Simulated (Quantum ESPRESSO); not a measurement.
# Bands by layer and vacuum level of monolayer P, strain -2 %, part 5 of 6

Aim: the bands that angle-resolved photoemission would see on monolayer P, strain -2 %, and the vacuum level.

Quantum ESPRESSO 7.5; DFT, PBEsol, plane waves, ultrasoft GBRV pseudopotentials, scalar-relativistic.

So far, gap on the k-mesh (eV): step 2 (the crystal that the slab is cut from) 0.0576; step 3 (relaxation) 0.476; step 4 (self-consistent run) 0.476.

## Step 6: Projected DOS and spectra (continued)

Sums over each group's atoms; left-over states aren't shared out by site. Site centres, by row:

```
  group  element  shell  occupied states  centre of occupied part (eV)  centre up to the window's top (eV)
layer 1        P     3s            3.243                         -9.63                              -7.984
layer 1        P     3p            6.579                        -4.804                              -2.064
layer 2        P     3s            3.243                         -9.63                              -7.984
layer 2        P     3p            6.579                        -4.804                              -2.064
```

The spectra weight each projected shell by its atomic cross section (Dirac–Hartree–Slater) and angular factor, for unpolarised light with the analyser at 90° from the beam. Broadening, on top of any smearing of the DOS itself: a Gaussian of 0.6 eV and a Lorentzian of 0.05 eV plus 0.05 times the binding energy (full widths). Each atom is damped by exp[−depth/(λ cos θ)], θ = 60° from the normal, λ from the universal curve. Curves are cut 10 eV under the photon energy, above any shell that the free atom's threshold puts out of reach, or at the lower edge of the window: 11.2 eV at 21.2 eV, 15.9 eV at 40.8 eV, 15.9 eV at 60 eV, 15.9 eV at 1486.7 eV and 15.9 eV at 9251.7 eV. Dipole terms alone, which is rough above 3 keV; no background, satellites or final-state effects.

How the area divides among the shells (%):

```
shell  21.2 eV  40.8 eV  60 eV  1486.7 eV  9251.7 eV
 P 3s      5.6     48.1   36.8       72.7       94.4
 P 3p     94.4     51.9   63.2       27.3        5.6
```

## Step 7: Bands by layer

The bands are solved at chosen points on the fixed potential, and their plane-wave coefficients give each state's share by layer.

bands.in

```
&control
  calculation = 'bands'
  prefix = 'pes'
  outdir = './tmp'
  pseudo_dir = './pp'
  verbosity = 'high'
/
&system
  ibrav = 0
  nat = 4
  ntyp = 1
  ecutwfc = 40.0
  ecutrho = 200.0
  occupations = 'smearing'
  nbnd = 18
  smearing = 'fd'
  degauss = 0.00147
/
&electrons
  conv_thr = 2.4e-08
  mixing_beta = 0.3
  electron_maxstep = 120
  mixing_mode = 'local-TF'
  diago_full_acc = .true.
/
ATOMIC_SPECIES
P 30.9738 p_pbesol_v1.5.uspp.F.UPF
CELL_PARAMETERS angstrom
 4.291713940 0.000000000 0.000000000
 0.000000000 3.250072050 0.000000000
 0.000000000 0.000000000 17.130766760
ATOMIC_POSITIONS crystal
P 0.423116860 0.000000000 0.562099340
P 0.076883140 0.500000000 0.562099340
P 0.923116860 0.500000000 0.437900660
P 0.576883140 0.000000000 0.437900660
K_POINTS crystal
48
 0.50000000 0.00000000 0.00000000 1
 0.45000000 0.00000000 0.00000000 1
 0.40000000 0.00000000 0.00000000 1
 0.35000000 0.00000000 0.00000000 1
 0.30000000 0.00000000 0.00000000 1
 0.25000000 0.00000000 0.00000000 1
 ! [... 40 more points ...]
 0.50000000 0.07142857 0.00000000 1
 0.50000000 0.03571429 0.00000000 1
```

On the command line:

```bash
> OMP_NUM_THREADS=1 mpirun -n 4 pw.x -nk 4 -in bands.in > bands.out
```

The program printed:

```text
[banner, memory and clock lines left out]
Program PWSCF v.7.5 starts

          URL

     Atomic positions and unit cell read from directory:
     ./tmp/pes.save/

     Message from routine setup:
     using ibrav=0 with symmetry is DISCOURAGED, use correct ibrav instead

     G-vector sticks info

     bravais-lattice index     =            0
     lattice parameter (alat)  =       8.1102  a.u.
     unit-cell volume          =    1612.4905 (a.u.)^3
     number of atoms/cell      =            4
     number of atomic types    =            1
     number of electrons       =        20.00
     number of Kohn-Sham states=           18
     kinetic-energy cutoff     =      40.0000  Ry
     charge density cutoff     =     200.0000  Ry
     Exchange-correlation= SLA  PW   PSX  PSC
                           (   1   4  10   8   0   0   0)

     celldm(1)=   8.110164  celldm(2)=   0.000000  celldm(3)=   0.000000
     celldm(4)=   0.000000  celldm(5)=   0.000000  celldm(6)=   0.000000

     crystal axes: (cart. coord. in units of alat)
               a(1) = (   1.000000   0.000000   0.000000 )
               a(2) = (   0.000000   0.757290   0.000000 )
               a(3) = (   0.000000   0.000000   3.991591 )

     reciprocal axes: (cart. coord. in units 2 pi/alat)
               b(1) = (  1.000000  0.000000  0.000000 )
               b(2) = (  0.000000  1.320498  0.000000 )
               b(3) = (  0.000000  0.000000  0.250527 )

     PseudoPot. # 1 for P  read from file:
     ./pp/p_pbesol_v1.5.uspp.F.UPF
     Pseudo is Ultrasoft + core correction, Zval =  5.0
     Generated by new atomic code, or converted to UPF format
     Using radial grid of  903 points,  6 beta functions with:
                l(1) =   0
                l(2) =   0
                l(3) =   1
                l(4) =   1
                l(5) =   2
                l(6) =   2
     Q(r) pseudized with  8 coefficients,  rinner =    1.300   1.300   1.300
                                                       1.300   1.300

     atomic species   valence    mass     pseudopotential
     P                 5.00    30.97380     P ( 1.00)

      8 Sym. Ops., with inversion, found ( 4 have fractional translation)

                                    s                        frac. trans.

      isym =  1     identity

 cryst.   s( 1) = (     1          0          0      )
                  (     0          1          0      )
                  (     0          0          1      )

 cart.    s( 1) = (  1.0000000  0.0000000  0.0000000 )
                  (  0.0000000  1.0000000  0.0000000 )
                  (  0.0000000  0.0000000  1.0000000 )

      isym =  2     180 deg rotation - cart. axis [0,0,1]

 cryst.   s( 2) = (    -1          0          0      )    f =(  0.5000000 )
                  (     0         -1          0      )       (  0.5000000 )
                  (     0          0          1      )       (  0.0000000 )

 cart.    s( 2) = ( -1.0000000  0.0000000  0.0000000 )    f =(  0.5000000 )
                  (  0.0000000 -1.0000000  0.0000000 )       (  0.3786450 )
                  (  0.0000000  0.0000000  1.0000000 )       (  0.0000000 )

      isym =  3     180 deg rotation - cart. axis [0,1,0]

 cryst.   s( 3) = (    -1          0          0      )
                  (     0          1          0      )
                  (     0          0         -1      )

 cart.    s( 3) = ( -1.0000000  0.0000000  0.0000000 )
                  (  0.0000000  1.0000000  0.0000000 )
                  (  0.0000000  0.0000000 -1.0000000 )

      isym =  4     180 deg rotation - cart. axis [1,0,0]

 cryst.   s( 4) = (     1          0          0      )    f =( -0.5000000 )
                  (     0         -1          0      )       (  0.5000000 )
                  (     0          0         -1      )       (  0.0000000 )

 cart.    s( 4) = (  1.0000000  0.0000000  0.0000000 )    f =( -0.5000000 )
                  (  0.0000000 -1.0000000  0.0000000 )       (  0.3786450 )
                  (  0.0000000  0.0000000 -1.0000000 )       (  0.0000000 )

      isym =  5     inversion

 cryst.   s( 5) = (    -1          0          0      )
                  (     0         -1          0      )
                  (     0          0         -1      )

 cart.    s( 5) = ( -1.0000000  0.0000000  0.0000000 )
                  (  0.0000000 -1.0000000  0.0000000 )
                  (  0.0000000  0.0000000 -1.0000000 )

      isym =  6     inv. 180 deg rotation - cart. axis [0,0,1]

 cryst.   s( 6) = (     1          0          0      )    f =( -0.5000000 )
                  (     0          1          0      )       ( -0.5000000 )
                  (     0          0         -1      )       (  0.0000000 )

 cart.    s( 6) = (  1.0000000  0.0000000  0.0000000 )    f =( -0.5000000 )
                  (  0.0000000  1.0000000  0.0000000 )       ( -0.3786450 )
                  (  0.0000000  0.0000000 -1.0000000 )       (  0.0000000 )

      isym =  7     inv. 180 deg rotation - cart. axis [0,1,0]

 cryst.   s( 7) = (     1          0          0      )
                  (     0         -1          0      )
                  (     0          0          1      )

 cart.    s( 7) = (  1.0000000  0.0000000  0.0000000 )
                  (  0.0000000 -1.0000000  0.0000000 )
                  (  0.0000000  0.0000000  1.0000000 )

      isym =  8     inv. 180 deg rotation - cart. axis [1,0,0]

 cryst.   s( 8) = (    -1          0          0      )    f =(  0.5000000 )
                  (     0          1          0      )       ( -0.5000000 )
                  (     0          0          1      )       (  0.0000000 )

 cart.    s( 8) = ( -1.0000000  0.0000000  0.0000000 )    f =(  0.5000000 )
                  (  0.0000000  1.0000000  0.0000000 )       ( -0.3786450 )
                  (  0.0000000  0.0000000  1.0000000 )       (  0.0000000 )

   Cartesian axes

     site n.     atom                  positions (alat units)
         1        P      tau(   1) = (   0.4231169   0.0000000   2.2436707  )
         2        P      tau(   2) = (   0.0768831   0.3786450   2.2436707  )
         3        P      tau(   3) = (   0.9231169   0.3786450   1.7479203  )
         4        P      tau(   4) = (   0.5768831   0.0000000   1.7479203  )

   Crystallographic axes

     site n.     atom                  positions (cryst. coord.)
         1        P      tau(   1) = (  0.4231169  0.0000000  0.5620993  )
         2        P      tau(   2) = (  0.0768831  0.5000000  0.5620993  )
         3        P      tau(   3) = (  0.9231169  0.5000000  0.4379007  )
         4        P      tau(   4) = (  0.5768831  0.0000000  0.4379007  )

     number of k points=    48  Fermi-Dirac smearing, width (Ry)=  0.0015
[...]
k(    2) = (   0.4500000   0.0000000   0.0000000), wk =   0.0416667
        k(    3) = (   0.4000000   0.0000000   0.0000000), wk =   0.0416667
        k(    4) = (   0.3500000   0.0000000   0.0000000), wk =   0.0416667
        k(    5) = (   0.3000000   0.0000000   0.0000000), wk =   0.0416667
        k(    6) = (   0.2500000   0.0000000   0.0000000), wk =   0.0416667
        k(    7) = (   0.2000000   0.0000000   0.0000000), wk =   0.0416667
        k(    8) = (   0.1500000   0.0000000   0.0000000), wk =   0.0416667
        k(    9) = (   0.1000000   0.0000000   0.0000000), wk =   0.0416667
        k(   10) = (   0.0500000   0.0000000   0.0000000), wk =   0.0416667
        k(   11) = (   0.0000000   0.0000000   0.0000000), wk =   0.0416667
        k(   12) = (   0.0000000   0.0471607   0.0000000), wk =   0.0416667
        k(   13) = (   0.0000000   0.0943213   0.0000000), wk =   0.0416667
        k(   14) = (   0.0000000   0.1414819   0.0000000), wk =   0.0416667
        k(   15) = (   0.0000000   0.1886426   0.0000000), wk =   0.0416667
        k(   16) = (   0.0000000   0.2358032   0.0000000), wk =   0.0416667
[...]
cryst. coord.
[...]
k(   41) = (   0.5000000   0.2857143   0.0000000), wk =   0.0416667
        k(   42) = (   0.5000000   0.2500000   0.0000000), wk =   0.0416667
        k(   43) = (   0.5000000   0.2142857   0.0000000), wk =   0.0416667
        k(   44) = (   0.5000000   0.1785714   0.0000000), wk =   0.0416667
        k(   45) = (   0.5000000   0.1428571   0.0000000), wk =   0.0416667
        k(   46) = (   0.5000000   0.1071429   0.0000000), wk =   0.0416667
        k(   47) = (   0.5000000   0.0714286   0.0000000), wk =   0.0416667
        k(   48) = (   0.5000000   0.0357143   0.0000000), wk =   0.0416667

     Dense  grid:    76995 G-vectors     FFT dimensions: (  40,  30, 150)

     Smooth grid:    55219 G-vectors     FFT dimensions: (  36,  30, 135)

     Dynamical RAM for                 wfc:       1.89 MB

     Dynamical RAM for     wfc (w. buffer):       1.89 MB

     Dynamical RAM for           str. fact:       1.17 MB

     Dynamical RAM for           local pot:       0.00 MB

     Dynamical RAM for          nlocal pot:       7.57 MB

     Dynamical RAM for                qrad:       1.14 MB

     Dynamical RAM for          rho,v,vnew:       7.64 MB

     Dynamical RAM for           G-vectors:       4.83 MB

     Dynamical RAM for          h,s,v(r/c):       0.06 MB

     Dynamical RAM for          <psi|beta>:       0.02 MB

     Dynamical RAM for                 psi:       3.78 MB

     Dynamical RAM for                hpsi:       3.78 MB

     Dynamical RAM for                spsi:       3.78 MB

     Dynamical RAM for      wfcinit/wfcrot:       3.79 MB

     Dynamical RAM for           addusdens:      56.68 MB

     The potential is recalculated from file :
     ./tmp/pes.save/charge-density

     negative rho (up, down):  2.704E-04 0.000E+00
     Starting wfcs are   16 randomized atomic wfcs +    2 random wfcs

     Band Structure Calculation
     Davidson diagonalization with overlap

     Computing kpt #:     1  of    12 on this pool

     Computing kpt #:     2  of    12 on this pool
     c_bands:  1 eigenvalues not converged

     Computing kpt #:     3  of    12 on this pool

     Computing kpt #:     4  of    12 on this pool

     Computing kpt #:     5  of    12 on this pool

     Computing kpt #:     6  of    12 on this pool

     Computing kpt #:     7  of    12 on this pool

     Computing kpt #:     8  of    12 on this pool

     Computing kpt #:     9  of    12 on this pool

     Computing kpt #:    10  of    12 on this pool

     Computing kpt #:    11  of    12 on this pool

     Computing kpt #:    12  of    12 on this pool

     ethr =  1.20E-10,  avg # of iterations = 84.0

     End of band structure calculation

          k = 0.5000 0.0000 0.0000 (  6920 PWs)   bands (ev):

   -15.1904 -15.1904  -9.9062  -9.9062  -4.3897  -4.3897  -3.5533  -3.5533
    -1.8747  -1.8747   1.1318   1.1318   2.3515   2.3515   2.5359   2.5359
     5.1499   5.1499

          k = 0.4500 0.0000 0.0000 (  6916 PWs)   bands (ev):

   -15.4241 -14.9506 -10.1357  -9.6308  -4.6641  -4.0942  -3.7116  -3.3983
    -2.3289  -1.4763   1.0935   1.0988   2.1974   2.2638   2.5593   2.7839
     4.8034   5.4988

          k = 0.4000 0.0000 0.0000 (  6906 PWs)   bands (ev):

   -15.6453 -14.7133 -10.3120  -9.3171  -4.9110  -3.8675  -3.7958  -3.2527
    -2.7991  -1.1830   1.0000   1.0215   1.9531   2.1012   2.8159   3.0340
     4.4827   5.1373

          k = 0.3500 0.0000 0.0000 (  6898 PWs)   bands (ev):

   -15.8489 -14.4883 -10.4276  -8.9730  -5.1259  -4.0156  -3.6361  -3.1310
    -3.1219  -1.0698   0.8786   0.9832   1.6138   2.0648   3.1155   3.3013
     4.1946   4.7962

          k = 0.3000 0.0000 0.0000 (  6880 PWs)   bands (ev):

   -16.0310 -14.2863 -10.4765  -8.6077  -5.3043  -4.1516  -3.9845  -3.0104
    -2.9462  -1.1898   0.7484   1.0590   1.2692   2.0867   3.4516   3.5827
     3.9468   4.4803

          k = 0.2500 0.0000 0.0000 (  6864 PWs)   bands (ev):

   -16.1890 -14.1167 -10.4570  -8.2339  -5.4401  -4.4746  -4.2719  -2.9204
    -2.6016  -1.5021   0.6113   0.9487   1.2297   2.1609   3.6910   3.8168
     3.9246   4.1874

          k = 0.2000 0.0000 0.0000 (  6876 PWs)   bands (ev):

   -16.3206 -13.9849 -10.3754  -7.8702  -5.5248  -4.9581  -4.3738  -2.8518
    -2.2339  -1.9191   0.4301   0.7066   1.4267   2.2751   3.5242   3.9180
     4.2012   4.2127

          k = 0.1500 0.0000 0.0000 (  6857 PWs)   bands (ev):

   -16.4244 -13.8909 -10.2498  -7.5437  -5.5483  -5.3973  -4.4551  -2.8029
    -2.3671  -1.8655   0.1726   0.5806   1.6002   2.4101   3.3833   3.6792
     4.3611   4.5901

          k = 0.1000 0.0000 0.0000 (  6871 PWs)   bands (ev):

[...]
4.3171   4.9578

          k = 0.0500 0.0000 0.0000 (  6879 PWs)   bands (ev):

[...]
4.2688   4.8785

          k = 0.0000 0.0000 0.0000 (  6865 PWs)   bands (ev):

[...]
4.2514   4.8456

          k = 0.0000 0.0472 0.0000 (  6897 PWs)   bands (ev):

[...]
4.2739   4.8471

          k = 0.0000 0.0943 0.0000 (  6897 PWs)   bands (ev):

[...]
4.3362   4.8066

          k = 0.0000 0.1415 0.0000 (  6885 PWs)   bands (ev):

[...]
4.4320   4.5786

          k = 0.0000 0.1886 0.0000 (  6889 PWs)   bands (ev):

[...]
4.2130   4.4930

          k = 0.0000 0.2358 0.0000 (  6863 PWs)   bands (ev):

[...]
k = 0.5000 0.3773 0.0000 (  6886 PWs)   bands (ev):

[...]
5.9267   5.9267

          k = 0.5000 0.3301 0.0000 (  6880 PWs)   bands (ev):

[...]
5.5210   5.5210

          k = 0.5000 0.2830 0.0000 (  6900 PWs)   bands (ev):

[...]
5.2524   5.2524

          k = 0.5000 0.2358 0.0000 (  6880 PWs)   bands (ev):

[...]
5.3726   5.3726

          k = 0.5000 0.1886 0.0000 (  6920 PWs)   bands (ev):

   -14.9481 -14.9481  -9.7634  -9.7634  -5.2836  -5.2836  -4.2325  -4.2325
    -1.8463  -1.8463   1.7329   1.7329   2.2936   2.2936   3.4741   3.4741
     5.4185   5.4185

          k = 0.5000 0.1415 0.0000 (  6890 PWs)   bands (ev):

   -15.0536 -15.0536  -9.8210  -9.8210  -4.7215  -4.7215  -4.2860  -4.2860
    -1.7212  -1.7212   1.6461   1.6461   2.1448   2.1448   3.0768   3.0768
     5.3102   5.3102

          k = 0.5000 0.0943 0.0000 (  6900 PWs)   bands (ev):

   -15.1295 -15.1295  -9.8669  -9.8669  -4.3676  -4.3676  -4.1480  -4.1480
    -1.7175  -1.7175   1.4219   1.4219   2.1583   2.1583   2.8144   2.8144
     5.2226   5.2226

          k = 0.5000 0.0472 0.0000 (  6892 PWs)   bands (ev):

   -15.1751 -15.1751  -9.8961  -9.8961  -4.3811  -4.3811  -3.7320  -3.7320
    -1.8091  -1.8091   1.2112   1.2112   2.2669   2.2669   2.6334   2.6334
     5.1683   5.1683

     XML data file, pseudopotentials, collected wavefunctions

                                        0.00s GPU  (    1172 calls)
```

The job ended after 28 s (4 MPI ranks of AMD EPYC 9R14 (Zen 4), shared host).

A(k,E), total over k along the path and E. Zero: valence-band maximum.

Values in eV⁻¹, 12 rows by 16 columns, each cell a mean:
```
2.6 1.3 1.3 1.3 1.5 0.7 1.1 1.2 2.7 2.5 1.0 0.2 1.8 2.3 3.6 2.4
2.3 2.7 0.8 0.3 0.9 0.4 1.8 1.4 1.6 1.2 2.0 1.9 0.5 0.1 0.4 2.0
0.1 0.5 1.7 1.1 0.3 1.8 1.2 3.0 2.3 1.0 0.0 0.0 0.0 0.0 0.0 0.1
0.2 0.4 0.2 1.7 1.7 0.2 0.5 0.1 0.1 0.1 0.0 0.0 0.0 0.0 0.0 0.1
1.2 0.7 1.0 0.3 0.2 1.0 0.6 0.0 0.0 0.1 0.1 0.1 0.0 0.1 1.9 2.1
0.9 1.3 1.9 0.9 0.2 0.8 1.1 0.7 1.2 2.1 2.1 1.9 2.1 2.1 0.5 0.1
2.4 1.3 0.2 1.1 1.8 0.8 1.4 2.4 1.7 0.1 0.1 0.1 0.1 0.2 0.1 1.4
1.6 1.5 1.1 1.1 0.2 0.6 0.6 0.9 1.6 1.0 0.0 0.0 1.2 1.8 2.6 2.7
0.4 1.1 2.0 1.3 1.9 1.0 0.6 0.5 0.3 1.1 1.3 0.7 1.0 0.1 1.0 0.1
0.0 0.0 0.3 1.0 1.4 2.5 2.0 1.6 2.0 2.0 3.0 3.2 0.1 0.7 0.5 0.0
0.0 0.0 0.6 1.0 1.1 0.8 0.2 0.0 0.0 0.1 0.2 0.6 1.9 1.4 0.0 0.0
0.0 0.5 0.4 0.0 0.0 0.1 0.5 0.0 0.0 0.0 0.0 0.0 0.1 0.0 0.0 0.0
```
Columns: k along the path (Å⁻¹) from 0 to 3.40; rows upwards: E (eV) from -7.46 to 3.48.

A(k,E), top over k along the path and E. Zero: valence-band maximum.

Ten even steps from '_' (0.00 eV⁻¹) to '@' (1.02 eV⁻¹), each cell a mean:
```
**::..________::____......__--@@@@--....________::..**##++++
__::..__..::::__..____....--::__--++++______--%%**==----..__
++--::::______________..----____::__--######==__________--++
__--++==........______::==::::--__....______________________
______..--....____..==::__::++::..::________________________
__________==::::----........__..::__________________________
____________====..__________________________________________
__..::..__--::::--==--______________________________________
::____..--..________..==..____________________________====--
..____::--______________--__________....::::______::==______
__..--==::::..____..::::..--....##**%%##++**##%%##==________
__..::____..--==--..____..--++##____________________________
::==..____________..::..::::::--__________________..______::
**......__________________......==______________++++%%%%%%##
::==____________________..________--..________--______....__
__..==----::--::..__....____________--..____::..______..____
______..::::__..==::____..::::::..____--::::..______..______
____________....__::::--::..____::::::::**==________________
______________..--==--______________....__..::____::________
________..--::..____________________________..::::__________
______....____________..____________________________________
______..____________________________________________________
```
Columns: k along the path (Å⁻¹) from 0 to 3.40; rows upwards: E (eV) from -7.46 to 3.48.

A(k,E), middle over k along the path and E. Zero: valence-band maximum.

Ten even steps from '0' (0.00 eV⁻¹) to '9' (1.09 eV⁻¹), each cell a mean:
```
632221041021101332140000213235
022022215002011034610036666710
323310012102220020676640000033
023421220211322302300000000000
000022100051046325000000000000
000002011103210240000000000000
000000221000000000000000000000
132002212320000000000000000000
500020000013000000000000001688
210110000000200000011100014000
032311100011121154443345430000
123000111000135600000000000001
464000000111124400000000010015
513521100000022161000001657696
230212330001200004100004000210
003241012032000000410041000400
000024125610358930042420003000
000001221267751178549600012000
000000124541000000331240140000
000014320000000000000014400000
000120000000000000000000000000
000200000000000000000000000000
```
Columns: k along the path (Å⁻¹) from 0 to 3.40; rows upwards: E (eV) from -7.46 to 3.48.

(Part 5 of 6 ends here.)

[Logs are printed without paths, hosts, clocks, repeated set-up lines and the standing remarks that a program may print on its own settings, such as how far it seeks lower states.]

[Hosts, paths, dates, database ids (printed as entryN), source tags and the programs' standing remarks are cut or masked in the printed files.]

[Maps of the electrostatic potential energy from the unnamed code leave out the sawtooth potential of an applied field or a dipole correction, so their vacuum need not be flat; work functions include it.]
